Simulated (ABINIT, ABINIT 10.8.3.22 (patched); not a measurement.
**A GW run on BP (F-43m) in ABINIT, with inputs changed**

Aim: change inputs of a GW run on BP (F-43m) and see what moves.

Calculated with ABINIT 10.8.3.22 (patched build); LDA and many-body steps on it, plane waves.

This is a report of a sequence of runs, with most program output left out.

**1. The structure**

Symmetry: F-43m, No. 216, cubic system. The conventional cell has a = 4.538 Å, b = 4.538 Å, c = 4.538 Å, α = 90.00°, β = 90.00°, γ = 90.00°. Nearest to B lie 4 P at 1.97 Å. Nearest to P lie 4 B at 1.97 Å. Farther neighbours are not listed.

The cell and positions come from the Crystallography Open Database and are kept as given unless a step says otherwise.

**2. Screening, 4×4×4 mesh, 14 bands, screening to 87.1 eV**

This step: ABINIT 10.8.3.22 (patched build); RPA screening on LDA, plane waves, norm-conserving pseudopotentials.

The RPA dielectric matrix is built and inverted for each q.

The input, run.abi:

```
acell 3*1.0 Angstrom
rprim 
  0.000000000000 2.269000000000 2.269000000000
  2.269000000000 0.000000000000 2.269000000000
  2.269000000000 2.269000000000 0.000000000000
ntypat 2
znucl 5 15
natom 2
typat 1 2
xred 
  0.000000000000 0.000000000000 0.000000000000
  0.250000000000 0.250000000000 0.250000000000
pp_dirpath "pseudos"
pseudos "B.upf, P.upf"
ecut 34
ngkpt 4 4 4
nshiftk 1
shiftk 0 0 0
kptopt 1
chksymbreak 0
istwfk *1
occopt 1
irdwfk 1
optdriver 3
nband 14
ecuteps 3.2
inclvkb 2
awtr 1
symchi 1
indata_prefix "in"
outdata_prefix "out"
tmpdata_prefix "tmp"
```

Command:

```sh
abinit run.abi > log
```

The job ended after 2.9 s (1 MPI rank of Arm Neoverse V1, shared host; peak memory 0.08 GiB).

This step gave:

- ε∞ with local fields, on this mesh, along the program's q direction: 13.04
- the same without local fields: 14.12
- plasma frequency: 21.73 eV
- plane waves in the screening matrix: 51

Local fields lower ε∞ by 8 %. On a Γ-centred mesh this coarse the value itself is usually too large, while a short band sum pulls it down.

**3. Base**

The self-energy is evaluated for the states that the input lists, and the levels follow from it, in one-shot runs by the linearised quasiparticle equation.

This step: G0W0 on LDA, plane waves, norm-conserving pseudopotentials.

Changes to run.abi since step 2:

```diff
@@ -23,8 +23,17 @@
 irdwfk 1
-optdriver 3
+optdriver 4
 nband 14
+gwcalctyp 0
+ecutsigx 34
+symsigma 1
+nkptgw 2
+kptgw 
+  0.0000000000 0.0000000000 0.0000000000
+  0.5000000000 0.5000000000 0.0000000000
+bdgw 
+  2 7
+  3 6
 ecuteps 3.2
-inclvkb 2
-awtr 1
-symchi 1
+irdscr 1
+ppmodel 1
 indata_prefix "in"
```

Command:

```sh
abinit run.abi > log
```

The job ended after 2.2 s (1 MPI rank; peak memory 0.09 GiB).

This step gave:

| Quantity | Value |
| --- | --- |
| G0W0 gap on the points computed | 2.001 eV |
| starting gap on the mesh | 1.318 eV |
| k of the valence top | 0, 0, 0 |
| k of the conduction bottom | 0.5, 0.5, 0 |
| Z at the valence top | 0.802 |
| Z at the conduction bottom | 0.814 |
| least direct G0W0 gap on the computed points | 4.259 eV |

The gap on the mesh goes from 1.32 eV to 2.00 eV, a correction of +0.68 eV.

**4. Exchange cutoff**

Changes to run.abi since step 3:

```diff
@@ -26,3 +26,3 @@
 gwcalctyp 0
-ecutsigx 34
+ecutsigx 10.2
 symsigma 1
```

Command:

```sh
abinit run.abi > log
```

The job ended after 2.1 s (1 MPI rank; peak memory 0.08 GiB).

Numbers from this step:

```yaml
g0w0_gap_on_the_points_computed: 1.997 eV
starting_gap_on_the_mesh: 1.318 eV
k_of_the_valence_top: 0, 0, 0
k_of_the_conduction_bottom: 0.5, 0.5, 0
z_at_the_valence_top: 0.802
z_at_the_conduction_bottom: 0.814
least_direct_g0w0_gap_on_the_computed_points: 4.257 eV
```

**5. Broadening of the poles**

Changes to run.abi since step 4:

```diff
@@ -26,3 +26,3 @@
 gwcalctyp 0
-ecutsigx 10.2
+ecutsigx 34
 symsigma 1
@@ -38,2 +38,3 @@
 ppmodel 1
+zcut 1.0 eV
 indata_prefix "in"
```

Command:

```sh
abinit run.abi > log
```

Run time: 2.2 s. Hardware: 1 MPI rank; peak memory 0.09 GiB.

Numbers from this step:

- G0W0 gap on the points computed: 2.001 eV
- starting gap on the mesh: 1.318 eV
- k of the valence top: 0, 0, 0
- k of the conduction bottom: 0.5, 0.5, 0
- least direct G0W0 gap on the computed points: 4.259 eV

Against G0W0 in ABINIT (4×4×4 mesh, 14 bands, screening to 87.1 eV, Godby-Needs plasmon pole), the gap moves by +0.000 eV.

**6. No symmetry in the self-energy**

Changes to run.abi since step 5:

```diff
@@ -27,3 +27,3 @@
 ecutsigx 34
-symsigma 1
+symsigma 0
 nkptgw 2
@@ -38,3 +38,2 @@
 ppmodel 1
-zcut 1.0 eV
 indata_prefix "in"
```

Command:

```sh
abinit run.abi > log
```

Wall time 4.9 s (1 MPI rank); peak memory 0.09 GiB.

This step gave:

* G0W0 gap on the points computed: 2.001 eV
* starting gap on the mesh: 1.318 eV
* k of the valence top: 0, 0, 0
* k of the conduction bottom: 0.5, 0.5, 0
* least direct G0W0 gap on the computed points: 4.259 eV

Against G0W0 in ABINIT (4×4×4 mesh, 14 bands, screening to 87.1 eV, Godby-Needs plasmon pole), the gap moves by +0.000 eV.

**7. Smaller part of the screening matrix**

Changes to run.abi since step 6:

```diff
@@ -27,3 +27,3 @@
 ecutsigx 34
-symsigma 0
+symsigma 1
 nkptgw 2
@@ -35,3 +35,3 @@
   3 6
-ecuteps 3.2
+ecuteps 1.6
 irdscr 1
```

Command:

```sh
abinit run.abi > log
```

Run time: 1.9 s. Hardware: 1 MPI rank; peak memory 0.09 GiB.

This step gave:

```yaml
g0w0_gap_on_the_points_computed: 1.918 eV
starting_gap_on_the_mesh: 1.318 eV
k_of_the_valence_top: 0, 0, 0
k_of_the_conduction_bottom: 0.5, 0.5, 0
z_at_the_valence_top: 0.81
z_at_the_conduction_bottom: 0.819
least_direct_g0w0_gap_on_the_computed_points: 4.203 eV
```

**8. More bands than the file holds**

Changes to run.abi since step 7:

```diff
@@ -24,3 +24,3 @@
 optdriver 4
-nband 14
+nband 42
 gwcalctyp 0
@@ -35,3 +35,3 @@
   3 6
-ecuteps 1.6
+ecuteps 3.2
 irdscr 1
```

Command:

```sh
abinit run.abi > log
```

The job ended after 1.4 s (1 MPI rank; peak memory 0.05 GiB).

The run stopped with an error after 1.4 s.

The program's words: Number of bands stored WFK file is less than required. WFK mband: 18, self-energy nband: 42

The fault put into this input: more bands than the file holds.

**9. Exchange cutoff of one hartree**

Changes to run.abi since step 8:

```diff
@@ -24,5 +24,5 @@
 optdriver 4
-nband 42
+nband 14
 gwcalctyp 0
-ecutsigx 34
+ecutsigx 1
 symsigma 1
```

Command:

```sh
abinit run.abi > log
```

It took 1.8 s on 1 MPI rank; peak memory 0.07 GiB.

The run ended normally, though the input holds a fault or crude settings.

The fault put into this input: exchange cutoff of one hartree. It printed a gap of 1.08 eV, an artefact of the input.

**10. The runs together**

Times are wall times on 1 MPI rank of Arm Neoverse V1, shared host, good to a factor of about two. A run's time includes the screening step that it read.

```
                                 run   mesh  bands  screening cutoff (eV)  DFT gap (eV)  gap on the mesh (eV)  direct (eV)  ε∞ used   time
                                base  4×4×4     14                   87.1         1.318                 2.001        4.259    13.04  5.1 s
                     exchange cutoff  4×4×4     14                   87.1         1.318                 1.997        4.257    13.04    5 s
             broadening of the poles  4×4×4     14                   87.1         1.318                 2.001        4.259    13.04  5.1 s
      no symmetry in the self-energy  4×4×4     14                   87.1         1.318                 2.001        4.259    13.04  7.8 s
smaller part of the screening matrix  4×4×4     14                   43.5         1.318                 1.918        4.203    13.04  4.8 s
```

**11. Outcome**

```json
{
 "base": "2.001 eV",
 "exchange cutoff": "1.997 eV",
 "broadening of the poles": "2.001 eV",
 "no symmetry in the self-energy": "2.001 eV",
 "smaller part of the screening matrix": "1.918 eV",
 "known limits": "not at the basis limit; coarse k mesh"
}
```

What this shows: Exchange cutoff: −0.004 eV against base (keys changed: ecutsigx). Broadening of the poles: no change against base (keys changed: zcut). No symmetry in the self-energy: no change against base (keys changed: symsigma). Smaller part of the screening matrix: −0.083 eV against base (keys changed: ecuteps). Bands and cutoff are finite, so the gap is not at the basis limit. The miss can reach some tenths of an eV and take either sign; the mesh is an error of its own. In the G0W0 runs levels were corrected at 2 k points alone, so a gap called «on the mesh» is the least over those, and an edge elsewhere would be missed. The 4×4×4 mesh is coarse for this cell, which bears on the long-range parts of exchange and screening.

[Paths, hosts, dates, memory and timing lines, banners, echoed tables and standing remarks are left out of the program output.]

[Logs are printed without paths, hosts, clocks, repeated set-up lines and the standing remarks that a program may print on its own settings, such as how far it seeks lower states.]

[Runs of the session that timed out or met a known fault of the program may be left out.]

[Hosts, paths, dates, database ids (printed as entryN), source tags and the programs' standing remarks are cut or masked in the printed files.]

[G0W0 gaps are taken among the corrected bands and points alone; a level outside them can change the order at an edge.]

[Where the unnamed code stands beside ABINIT at settings called matched, ABINIT's density can come from a denser mesh and the files from another edition; pairs whose starting gaps differed by over 0.03 eV were left out, so agreement reads better than it is.]
